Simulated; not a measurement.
## Angle-resolved view of the (110) face of WSi2 (12-atom slab)

How far below the vacuum do the levels of the (110) face of WSi2 (12-atom slab) lie, and where along the normal do they sit? Spin–orbit coupling is left out of the bands unless a step names it.

Program: an electronic-structure code. Level of theory: DFT, PBE, plane-wave PAW, default files, scalar-relativistic. Results are calculated unless marked as measured.

## Step 1: The structure

The cell holds 12 atoms: 8 Si and 4 W. Cell: a = 4.527 Å, b = 4.545 Å, c = 22.817 Å, α = 90.0°, β = 90.0°, γ = 120.1°. It derives from Si2W. How the cell was made: stoichiometric; both faces alike. Regions: L1, 3 atoms (2 Si and 1 W); L2, 3 atoms (1 W and 2 Si); L3, 3 atoms (2 Si and 1 W); rest, 3 atoms (2 Si and 1 W). Vacuum lies along c.

Coordinates:

```cif
data_structure
_symmetry_space_group_name_H-M 'P 1'
_symmetry_Int_Tables_number 1
_cell_length_a 4.5267
_cell_length_b 4.5450
_cell_length_c 22.8175
_cell_angle_alpha 90.000
_cell_angle_beta 90.000
_cell_angle_gamma 120.134
_cell_volume 406.00
loop_
_atom_site_label
_atom_site_type_symbol
_atom_site_fract_x
_atom_site_fract_y
_atom_site_fract_z
_atom_site_occupancy
Si1 Si 0.33060 0.66530 0.64939 1
Si2 Si 0.66940 0.33470 0.64939 1
W3 W 0.00000 0.00000 0.64939 1
W4 W 0.00000 0.50000 0.54980 1
Si5 Si 0.33060 0.16530 0.54980 1
Si6 Si 0.66940 0.83470 0.54980 1
Si7 Si 0.33060 0.66530 0.45020 1
W8 W 0.00000 0.00000 0.45020 1
Si9 Si 0.66940 0.33470 0.45020 1
Si10 Si 0.33060 0.16530 0.35061 1
Si11 Si 0.66940 0.83470 0.35061 1
W12 W 0.00000 0.50000 0.35061 1
```

## Step 2: Relaxing the atoms

The cut or typed positions aren't at rest, and spectra shift with geometry, so the relaxation comes first. 6 atoms are held to stand for the bulk.

Contents of input.yaml:

```yaml
crystal:
  lattice:
    - [4.5267083761, 0.0, 0.0]
    - [-2.2816823135, 3.930769225, 0.0]
    - [0.0, 0.0, 22.8174993201]
  atoms:
    - { symbol: Si, position: [0.3306, 0.6653, 0.649391904] }
    - { symbol: Si, position: [0.6694, 0.3347, 0.649391904] }
    - { symbol: W, position: [1.0, 1.0, 0.649391904] }
    - { symbol: W, position: [1.0, 0.5, 0.549797301] }
    - { symbol: Si, position: [0.3306, 0.1653, 0.549797301] }
    - { symbol: Si, position: [0.6694, 0.8347, 0.549797301] }
    - { symbol: Si, position: [0.3306, 0.6653, 0.450202699] }
    - { symbol: W, position: [1.0, 1.0, 0.450202699] }
    - { symbol: Si, position: [0.6694, 0.3347, 0.450202699] }
    - { symbol: Si, position: [0.3306, 0.1653, 0.350608096] }
    - { symbol: Si, position: [0.6694, 0.8347, 0.350608096] }
    - { symbol: W, position: [1.0, 0.5, 0.350608096] }
kpoints:
  mp_grid: { grid: [8, 8, 1] }
scf:
  occupations: { method: fermi_dirac, width: 0.05 }
  n_extra_bands: 11
hamiltonian:
  xc: pbe
  pseudopotentials: { kind: paw }
output:
  forces: true
  write_potential: true
  volumetric_format: []
relax:
  f_tol: 0.03
  max_steps: 45
  constraints: [{ sites: [3, 4, 5, 6, 7, 8] }]
```

Launch:

```sh
> dft run input.yaml --threads 4 --pin off --max-ram 14336MiB --backend cpu --events-out ev --progress --plain --runs-dir out
```

Numbers of over 12 decimals in the logs are rounded to 6 here.

The program printed:

```text
scf.n_extra_bands = 11 over 44 filled bands (N_el = 88.0): the run solves 55 bands
Engine: dft, x86_64-unknown-linux-gnu
Pseudopotentials: kind: paw
Pseudopotential: Si, paw, valence charge 4, recommended cutoff 420 eV (normal), Si.paw
Pseudopotential: W, paw, valence charge 14, recommended cutoff 420 eV (normal), W.paw
Functional definition: PBE
  parameter kappa = 0.804
  parameter beta = 0.066725
  exchange = pbe_x(kappa = kappa, mu = beta*pi^2/3)
  correlation = pbe_c(beta = beta)
Crystal: 12 atoms, lattice volume = 406.002 Å³
Basis set: ecut = 420 eV, 7939 PW (Γ), exchange–correlation on 64×64×320 points (8 copies of the dense FFT grid, shifted against one another)
Bands: 55, of which v1, the nominal top of the filled ones, is band 44 counted from 1 (43 counted from 0)
Symmetry: 8 space group operations
Space group: Cmme (ITA 67), of the structure as read, at distance tolerance 7.4e-5 Å
k-points: 21 of 64
Non-local potential: Si, projectors of the file, l = 0: 2, l = 1: 2, l = 2: 2
Non-local potential: W, projectors of the file, l = 0: 3, l = 1: 2, l = 2: 2, l = 3: 1
PAW form: soft (Blöchl's): semilocal exchange-correlation on the pseudo side does not see the compensation charge
PAW one-centre angular grid: Si, 110 points (default); XC on 64 Gauss nodes
PAW one-centre angular grid: W, 590 points (default); XC on 64 Gauss nodes
Initial density: superposition of atomic densities (neutral atoms: chi_scale 0, normalization atom), corrected by the library's trained network
Initial wavefunctions: pseudopotential atomic-orbital guess
Functional: x = pbe(κ = 0.804, μ = 0.219515), c = pbe(β = 0.066725)
SCF iter   1: F=—  HF=-46624.637077 eV  |F-HF|=—  |Δ(HF+E_count)|=         —  Δρ=5.96e-3  dr2=1.12e0  ethr=1.77e-3  ⟨swp⟩=11.3  Hψ=6758  notcnv=0  defer=18
preconditioner: auto → LDOS  [metal: Δε(μ)=0.099 eV  Ē_g=6.662 eV  σ=0.050 eV  W_gap=0.44  n_scr=76 (ndim 8)  ℏωp=13.8 eV  f_vac=0.516  D(μ)=4.24/eV (n_scr^D=8)  β→1.0]
SCF iter   2: F=—  HF=-46624.623695 eV  |F-HF|=—  |Δ(HF+E_count)|=   1.34e-2  Δρ=6.19e-3  dr2=1.75e0  ethr=1.28e-3  ⟨swp⟩=4.1  Hψ=2142  notcnv=0  defer=34
SCF iter   3: F=—  HF=-46624.520622 eV  |F-HF|=—  |Δ(HF+E_count)|=   1.03e-1  Δρ=1.21e-3  dr2=7.74e-3  ethr=1.28e-3  ⟨swp⟩=2.7  Hψ=1590  notcnv=0  defer=34
SCF iter   4: F=—  HF=-46624.525639 eV  |F-HF|=—  |Δ(HF+E_count)|=   5.02e-3  Δρ=6.31e-4  dr2=4.52e-3  ethr=8.79e-6  ⟨swp⟩=3.6  Hψ=2713  notcnv=0  defer=37
SCF iter   5: F=—  HF=-46624.524698 eV  |F-HF|=—  |Δ(HF+E_count)|=   9.41e-4  Δρ=2.00e-4  dr2=2.56e-4  ethr=5.14e-6  ⟨swp⟩=2.0  Hψ=1682  notcnv=0  defer=37
SCF iter   6: F=—  HF=-46624.524744 eV  |F-HF|=—  |Δ(HF+E_count)|=   4.52e-5  Δρ=8.85e-5  dr2=1.77e-4  ethr=2.91e-7  ⟨swp⟩=3.2  Hψ=2380  notcnv=0  defer=37
SCF iter   7: F=—  HF=-46624.524725 eV  |F-HF|=—  |Δ(HF+E_count)|=   1.81e-5  Δρ=3.90e-5  dr2=2.64e-5  ethr=2.02e-7  ⟨swp⟩=2.0  Hψ=1517  notcnv=0  defer=37
SCF iter   8: F=-46624.524725 eV  HF=-46624.524726 eV  |F-HF|=6.78e-7  |Δ(HF+E_count)|=   3.62e-7  Δρ=9.43e-6  dr2=1.48e-6  ethr=2.56e-8  ⟨swp⟩=14.5  Hψ=11749  notcnv=0
SCF 1 converged in 8 iterations: F = -46624.524725 eV  dr2 = 1.48e-6
  Residual-converged pass: ⟨swp⟩=1.0  Hψ=1239  notcnv=0  max |occ|·‖R‖ = 7.0e-9 eV (tolerance 1.0e-8 eV)  dr2=1.48e-6  dr2_onsite=6.08e-9  max |Δocc| = 2.4e-10
  greatest PAW one-centre occupation: 0.999 electrons in one spin orbital (limit 2), on the W atom at site 7 (counted from 0), in its partial waves of l = 0
relax step   1: F+E_penalty+E_count = -46624.52472515 eV  Δ(F+E_penalty+E_count) = +0.000e0 eV  max|allowed force component| = 1.810e0 eV/Å  Δτ_max = 0.0000 Å  (8 SCF iters, dr2 threshold 2.25e-5 eV, accepted)
Initial density: handed on by an earlier stage of this run
Initial wavefunctions: those handed on with the density
iter 1 solved again at ethr=5.97e-4 eV; its pass at ethr=3.10e-3 eV (dr2=5.26e-1 eV) is discarded
SCF iter   1: F=—  HF=-46624.826898 eV  |F-HF|=—  |Δ(HF+E_count)|=         —  Δρ=9.28e-3  dr2=5.29e-1  ethr=5.97e-4  ⟨swp⟩=1.8  Hψ=5378  notcnv=0  defer=41
preconditioner: auto → LDOS  [metal: Δε(μ)=0.024 eV  Ē_g=6.763 eV  σ=0.050 eV  W_gap=0.12  n_scr=76 (ndim 8)  ℏωp=13.8 eV  f_vac=0.522  D(μ)=4.92/eV (n_scr^D=10)  β→1.0]
SCF iter   2: F=—  HF=-46624.838875 eV  |F-HF|=—  |Δ(HF+E_count)|=   1.20e-2  Δρ=5.31e-3  dr2=6.53e-1  ethr=5.97e-4  ⟨swp⟩=4.2  Hψ=2389  notcnv=0  defer=41
SCF iter   3: F=—  HF=-46624.729974 eV  |F-HF|=—  |Δ(HF+E_count)|=   1.09e-1  Δρ=1.29e-3  dr2=1.08e-2  ethr=5.97e-4  ⟨swp⟩=3.1  Hψ=2083  notcnv=0  defer=49
SCF iter   4: F=—  HF=-46624.730032 eV  |F-HF|=—  |Δ(HF+E_count)|=   5.79e-5  Δρ=5.89e-4  dr2=4.87e-3  ethr=1.23e-5  ⟨swp⟩=3.0  Hψ=2604  notcnv=0  defer=49
SCF iter   5: F=—  HF=-46624.729186 eV  |F-HF|=—  |Δ(HF+E_count)|=   8.46e-4  Δρ=1.76e-4  dr2=6.29e-4  ethr=5.54e-6  ⟨swp⟩=2.0  Hψ=1636  notcnv=0  defer=49
SCF iter   6: F=-46624.729245 eV  HF=-46624.729237 eV  |F-HF|=7.48e-6  |Δ(HF+E_count)|=   5.12e-5  Δρ=4.66e-5  dr2=1.19e-5  ethr=1.14e-7  ⟨swp⟩=14.8  Hψ=13404  notcnv=0
SCF 2 converged in 6 iterations: F = -46624.729245 eV  dr2 = 1.19e-5
  greatest PAW one-centre occupation: 1.000 electrons in one spin orbital (limit 2), on the W atom at site 7 (counted from 0), in its partial waves of l = 0
relax step   2: F+E_penalty+E_count = -46624.72924486 eV  Δ(F+E_penalty+E_count) = -2.045e-1 eV  max|allowed force component| = 1.447e0 eV/Å  Δτ_max = 0.1951 Å  (6 SCF iters, dr2 threshold 1.00e-4 eV, accepted)
SCF iter   1: F=—  HF=-46624.864842 eV  |F-HF|=—  |Δ(HF+E_count)|=         —  Δρ=3.39e-3  dr2=1.33e-1  ethr=7.50e-4  ⟨swp⟩=5.3  Hψ=2746  notcnv=0  defer=42
preconditioner: auto → LDOS  [metal: Δε(μ)=0.046 eV  Ē_g=6.655 eV  σ=0.050 eV  W_gap=0.22  n_scr=76 (ndim 8)  ℏωp=13.8 eV  f_vac=0.515  D(μ)=5.01/eV (n_scr^D=10)  β→1.0]
SCF iter   2: F=—  HF=-46624.866630 eV  |F-HF|=—  |Δ(HF+E_count)|=   1.79e-3  Δρ=2.52e-3  dr2=1.35e-1  ethr=1.51e-4  ⟨swp⟩=3.7  Hψ=2813  notcnv=0  defer=42
SCF iter   3: F=—  HF=-46624.842302 eV  |F-HF|=—  |Δ(HF+E_count)|=   2.43e-2  Δρ=4.34e-4  dr2=1.08e-3  ethr=1.51e-4  ⟨swp⟩=2.4  Hψ=1821  notcnv=0  defer=42
SCF iter   4: F=—  HF=-46624.842416 eV  |F-HF|=—  |Δ(HF+E_count)|=   1.14e-4  Δρ=1.74e-4  dr2=3.75e-4  ethr=1.23e-6  ⟨swp⟩=3.0  Hψ=2544  notcnv=0  defer=42
SCF iter   5: F=-46624.842401 eV  HF=-46624.842389 eV  |F-HF|=1.23e-5  |Δ(HF+E_count)|=   2.78e-5  Δρ=4.53e-5  dr2=1.01e-5  ethr=1.14e-7  ⟨swp⟩=14.2  Hψ=13134  notcnv=0
SCF 3 converged in 5 iterations: F = -46624.842401 eV  dr2 = 1.01e-5
relax step   3: F+E_penalty+E_count = -46624.84240094 eV  Δ(F+E_penalty+E_count) = -1.132e-1 eV  max|allowed force component| = 1.119e-1 eV/Å  Δτ_max = 0.0703 Å  (5 SCF iters, dr2 threshold 1.00e-4 eV, accepted)
[...]
relax step   4: F+E_penalty+E_count = -46624.84700765 eV  Δ(F+E_penalty+E_count) = -4.607e-3 eV  max|allowed force component| = 4.303e-2 eV/Å  Δτ_max = 0.0133 Å  (6 SCF iters, accepted)
SCF iter   1: F=—  HF=-46624.847491 eV  |F-HF|=—  |Δ(HF+E_count)|=         —  Δρ=2.63e-4  dr2=5.52e-4  ethr=1.09e-5  ⟨swp⟩=2.0  Hψ=2146  notcnv=0  defer=43
preconditioner: auto → LDOS  [metal: Δε(μ)=0.048 eV  Ē_g=6.660 eV  σ=0.050 eV  W_gap=0.24  n_scr=76 (ndim 8)  ℏωp=13.8 eV  f_vac=0.515  D(μ)=5.06/eV (n_scr^D=10)  β→1.0]
SCF iter   2: F=—  HF=-46624.847449 eV  |F-HF|=—  |Δ(HF+E_count)|=   4.19e-5  Δρ=2.41e-4  dr2=5.81e-4  ethr=6.27e-7  ⟨swp⟩=3.0  Hψ=2504  notcnv=0  defer=43
SCF iter   3: F=—  HF=-46624.847309 eV  |F-HF|=—  |Δ(HF+E_count)|=   1.40e-4  Δρ=2.46e-5  dr2=7.76e-6  ethr=6.27e-7  ⟨swp⟩=2.0  Hψ=1665  notcnv=0  defer=43
SCF iter   4: F=—  HF=-46624.847503 eV  |F-HF|=—  |Δ(HF+E_count)|=   1.94e-4  Δρ=1.58e-5  dr2=3.55e-6  ethr=8.81e-9  ⟨swp⟩=3.0  Hψ=2454  notcnv=0  defer=43
SCF iter   5: F=—  HF=-46624.847503 eV  |F-HF|=—  |Δ(HF+E_count)|=   5.83e-7  Δρ=3.98e-6  dr2=1.82e-7  ethr=4.03e-9  ⟨swp⟩=2.0  Hψ=1612  notcnv=0  defer=43
SCF iter   6: F=-46624.847503 eV  HF=-46624.847503 eV  |F-HF|=6.04e-9  |Δ(HF+E_count)|=   2.59e-8  Δρ=9.87e-7  dr2=7.78e-9  ethr=1.14e-10  ⟨swp⟩=12.6  Hψ=10026  notcnv=0
SCF 5 converged in 6 iterations: F = -46624.847503 eV  dr2 = 7.78e-9
relax step   5: F+E_penalty+E_count = -46624.84750254 eV  Δ(F+E_penalty+E_count) = -4.949e-4 eV  max|allowed force component| = 2.588e-3 eV/Å  Δτ_max = 0.0050 Å  (6 SCF iters, accepted)
NSCF: frozen V_eff on 21 k-points
the band table was solved once a step of the walk had ended and its energy, with any forces and stress, was formed, with the checks that follow a solve (7297 applications of the Hamiltonian). They found nothing against the state; the energy, forces and stress were not computed again (output.eigenvalues in the input reference)
SCF converged after 6 iterations
Free energy (F): -46624.847503 eV
Harris-Foulkes:  -46624.847503 eV  (|F-HF|=6.04e-9)
Internal energy: -46624.804617 eV  (E = F + TS)
E sigma→0 (E₀):  -46624.826060 eV
Entropy (-TS):   -0.042886 eV (-3.574 meV/atom)
Fermi energy:    3.974236 eV
--- Per-component energies (eV) ---
  E_band       = -1394.519278
  E_kinetic    = 2149.221308
  E_local      = -59968.452236  (includes V_loc(G=0)·N_el)
  E_nonlocal   = 204.133135
  E_hartree    = 29042.090571
  E_xc         = -1518.516425
  E_vxc        = -1341.917295  (∫ρ·V_xc dr)
  E_paw        = -38352.809169  (= ΣΔE_a)
  E_vpaw       = -521.691844  (= ΣTr[D̂ρ^β])
  E_aug_tail   = -0.000229  (compensation charges beyond the density's cutoff)
  E_ewald      = 21819.528429
  E_smearing   = -0.042886  (= −TS)
  E_closure    = 0.000000  (closes the sum)
  Σ components = -46624.847503   (vs F -46624.847503, Δ=0.00e0)
--- Forces (eV/Å), atoms counted from 1 ---
  atom   1  Si     0.00129324     0.00075068     0.00241966
  atom   2  Si    -0.00129324    -0.00075068     0.00241966
  atom   3  W      0.00000000     0.00000000    -0.00258752
  atom   4  W      0.00000000    -0.00000000    -0.20546644
  atom   5  Si     0.12879133     0.07475913     0.23258018
  atom   6  Si    -0.12879133    -0.07475913     0.23258018
  atom   7  Si     0.12879133     0.07475913    -0.23258018
  atom   8  W      0.00000000     0.00000000     0.20546644
  atom   9  Si    -0.12879133    -0.07475913    -0.23258018
  atom  10  Si     0.00129324     0.00075068    -0.00241966
  atom  11  Si    -0.00129324    -0.00075068    -0.00241966
  atom  12  W      0.00000000     0.00000000     0.00258752
  max |Σ_I F_I| component: 5.55e-17 eV/Å
--- Band table (eV; the first three rows and the last of 21) ---
  k-point 0: bands = [... 40 lower, 2.9302, 4.1468, 4.2238, 4.2510, 4.4120, 4.6015, 4.6264, 4.6866, ... 7 higher]
  k-point 1: bands = [... 40 lower, 3.0724, 3.6330, 3.7631, 4.1649, 4.1690, 4.3150, 4.3813, 4.5781, ... 7 higher]
  k-point 2: bands = [... 40 lower, 2.8838, 3.0168, 3.6066, 3.6471, 3.7553, 4.1384, 4.5409, 4.8723, ... 7 higher]
  k-point 20: bands = [... 40 lower, 3.2055, 3.3342, 3.6708, 3.9937, 4.0586, 4.3491, 4.9755, 5.5760, ... 7 higher]
--- Relaxed structure (5 steps of the walk, 5 accepted, 0 SCFs on fresh bases) ---
  F+E_penalty+E_count = -46624.84750254 eV   max|allowed force component| = 2.588e-3 eV/Å
  atoms:
    - { symbol: Si, position: [0.323059, 0.661529, 0.652732] }
    - { symbol: Si, position: [0.676941, 0.338471, 0.652732] }
    - { symbol: W, position: [1.0, 1.000000, 0.644279] }
    - { symbol: W, position: [1.0, 0.5, 0.549797301] }
    - { symbol: Si, position: [0.3306, 0.1653, 0.549797301] }
    - { symbol: Si, position: [0.6694, 0.834700, 0.549797301] }
    - { symbol: Si, position: [0.330600, 0.665300, 0.450203] }
    - { symbol: W, position: [1.0, 1.000000, 0.450203] }
    - { symbol: Si, position: [0.6694, 0.3347, 0.450203] }
    - { symbol: Si, position: [0.323059, 0.161529, 0.347268] }
    - { symbol: Si, position: [0.676941, 0.838471, 0.347268] }
    - { symbol: W, position: [1.0, 0.5, 0.355721] }
```

Run time: 79 s. Hardware: 4 threads of Intel Xeon at 2.50GHz (Skylake/Cascade Lake), shared host; peak memory 1.2 GiB.

Step by step:

```tsv
step	energy less that of the first step (eV)	largest force component (eV/Å)
1	0.0000	1.8099
2	-0.2045	1.4467
3	-0.3177	0.1119
4	-0.3223	0.0430
5	-0.3228	0.0026
```

The run keeps the 8 symmetry operations that it works with, so distortions that break them were not tested.

The atoms that moved most (Å):

```tsv
atom	dx	dy	dz	length
W12	0.000	0.000	0.117	0.117
W3	0.000	0.000	-0.117	0.117
Si2	0.026	0.015	0.076	0.082
Si1	-0.026	-0.015	0.076	0.082
Si11	0.026	0.015	-0.076	0.082
Si10	-0.026	-0.015	-0.076	0.082
```

Numbers from this step:

```yaml
free_energy: -46624.8475 eV
energy_at_zero_smearing: -46624.8261 eV
smearing_term_ts: 0.04289 eV
fermi_energy: 3.974 eV
symmetry_operations: 8
work_function_upper_face: 4.320 eV
work_function_lower_face: 4.320 eV
```

The relaxation ends 27 meV an atom lower, with a largest force component of 0.0026 eV/Å on the free atoms.

## Step 3: Bands by layer

The main run: bands along the zone's path, each state's share in the top and middle regions, the DOS and the planar potential.

Contents of input.yaml:

```yaml
crystal:
  lattice:
    - [4.5267083761, 0.0, 0.0]
    - [-2.2816823135, 3.930769225, 0.0]
    - [0.0, 0.0, 22.8174993201]
  atoms:
    - { symbol: Si, position: [0.323058955, 0.6615294775, 0.6527318109] }
    - { symbol: Si, position: [0.676941045, 0.3384705225, 0.6527318109] }
    - { symbol: W, position: [1.0, 1.0, 0.6442787849] }
    - { symbol: W, position: [1.0, 0.5, 0.549797301] }
    - { symbol: Si, position: [0.3306, 0.1653, 0.549797301] }
    - { symbol: Si, position: [0.6694, 0.8347, 0.549797301] }
    - { symbol: Si, position: [0.3306, 0.6653, 0.450202699] }
    - { symbol: W, position: [1.0, 1.0, 0.450202699] }
    - { symbol: Si, position: [0.6694, 0.3347, 0.450202699] }
    - { symbol: Si, position: [0.323058955, 0.1615294775, 0.3472681891] }
    - { symbol: Si, position: [0.676941045, 0.8384705225, 0.3472681891] }
    - { symbol: W, position: [1.0, 0.5, 0.3557212151] }
kpoints:
  mp_grid: { grid: [10, 10, 1] }
scf:
  occupations: { method: fermi_dirac, width: 0.05 }
  n_extra_bands: 11
hamiltonian:
  xc: pbe
  pseudopotentials: { kind: paw }
output:
  forces: true
  write_potential: true
  volumetric_format: []
  dos:
    projected: true
    de: 0.05
    e_range: [-30, 12]
    method: { smearing: { sigma: 0.15, scheme: gaussian } }
  eigenstates:
    kpoints:
      - [0.5, 0.0, 0.0]
      - [0.4375, 0.0, 0.0]
      - [0.375, 0.0, 0.0]
      - [0.3125, 0.0, 0.0]
      - [0.25, 0.0, 0.0]
      - [0.1875, 0.0, 0.0]
      # [... 22 more points ...]
      - [0.07142857, 0.07142857, 0.0]
      - [0.03571429, 0.03571429, 0.0]
    e_range: [-8.0, 4.0]
    unfold:
      supercell_matrix: [[1, 0, 0], [0, 1, 0], [0, 0, 1]]
      layers:
        axis: 3
        edges: [0.171964, 0.423251, 0.575883, 0.575983, 0.828035]
```

The program printed:

```text
[...]
Crystal: 12 atoms, lattice volume = 406.002 Å³
Basis set: ecut = 420 eV, 7939 PW (Γ), exchange–correlation on 64×64×320 points (8 copies of the dense FFT grid, shifted against one another)
Bands: 55, of which v1, the nominal top of the filled ones, is band 44 counted from 1 (43 counted from 0)
Symmetry: 8 space group operations
[...]
k-points: 31 of 100
[...]
SCF iter   1: F=—  HF=-46624.897993 eV  |F-HF|=—  |Δ(HF+E_count)|=         —  Δρ=5.25e-3  dr2=5.77e-1  ethr=1.77e-3  ⟨swp⟩=11.2  Hψ=10049  notcnv=0  defer=34
[...]
SCF iter   8: F=-46624.839396 eV  HF=-46624.839396 eV  |F-HF|=1.78e-9  |Δ(HF+E_count)|=   3.17e-7  Δρ=2.01e-6  dr2=2.52e-8  ethr=1.14e-10  ⟨swp⟩=25.9  Hψ=18274  notcnv=0
SCF 1 converged in 8 iterations: F = -46624.839396 eV  dr2 = 2.52e-8
[...]
NSCF: frozen V_eff on 30 k-points
WARN: The output density's exchange-correlation potential varies sharply where the density is thin. Do not read a vacuum level from v_tot or v_xc, or from such a field of the output density. On a cell that repeats whose density bears no net charge and no dipole along the vacuum's axis use v_es (v_loc + v_h of the components); under efield.dipole_correction with no amplitude use v_es + v_field, which holds any externa [...]
SCF converged after 8 iterations
Free energy (F): -46624.839396 eV
[...]
Internal energy: -46624.789798 eV  (E = F + TS)
E sigma→0 (E₀):  -46624.814597 eV
Entropy (-TS):   -0.049598 eV (-4.133 meV/atom)
Fermi energy:    3.962749 eV
[...]
--- Forces (eV/Å), atoms counted from 1 ---
  atom   1  Si    -0.01172540    -0.00680621     0.00496204
  atom   2  Si     0.01172540     0.00680621     0.00496204
  atom   3  W      0.00000000     0.00000000    -0.01161717
  atom   4  W      0.00000000     0.00000000    -0.21219921
  atom   5  Si     0.12576246     0.07300098     0.23813963
  atom   6  Si    -0.12576246    -0.07300098     0.23813963
  atom   7  Si     0.12576246     0.07300098    -0.23813963
  atom   8  W      0.00000000     0.00000000     0.21219921
  atom   9  Si    -0.12576246    -0.07300098    -0.23813963
  atom  10  Si    -0.01172540    -0.00680621    -0.00496204
  atom  11  Si     0.01172540     0.00680621    -0.00496204
  atom  12  W      0.00000000     0.00000000     0.01161717
  max |Σ_I F_I| component: 5.55e-17 eV/Å
--- Band table (eV; the first three rows and the last of 31) ---
  k-point 0: bands = [... 40 lower, 2.9272, 4.1442, 4.2209, 4.2450, 4.4080, 4.5971, 4.6204, 4.6824, ... 7 higher]
  k-point 1: bands = [... 40 lower, 3.0315, 3.7907, 3.9013, 4.1763, 4.2417, 4.3998, 4.4486, 4.6018, ... 7 higher]
  k-point 2: bands = [... 40 lower, 3.0360, 3.1952, 3.5367, 3.8459, 3.9645, 4.1705, 4.2920, 4.6441, ... 7 higher]
  k-point 30: bands = [... 40 lower, 3.2008, 3.3305, 3.6640, 3.9863, 4.0524, 4.3428, 4.9720, 5.5710, ... 7 higher]
```

The job ended after 47 s (4 threads; peak memory 1.3 GiB; 3 min of CPU time).

Numbers from this step:

- free energy: -46624.8394 eV
- energy at zero smearing: -46624.8146 eV
- smearing term TS: 0.04960 eV
- Fermi energy: 3.963 eV
- zero of energy: Fermi level
- share of occupied states in no projected shell: 0.0176 of the occupied states in the window
- DOS at the Fermi level: 6.070 states/eV/cell
- work function, upper face: 4.336 eV
- work function, lower face: 4.336 eV

(Continued in part 2 of 3.)

[Logs are printed without paths, hosts, clocks, repeated set-up lines and the standing remarks that a program may print on its own settings, such as how far it seeks lower states.]

[Hosts, paths, dates, database ids (printed as entryN), source tags and the programs' standing remarks are cut or masked in the printed files.]

[Maps of the electrostatic potential energy from the program leave out the sawtooth potential of an applied field or a dipole correction, so their vacuum need not be flat; work functions include it.]
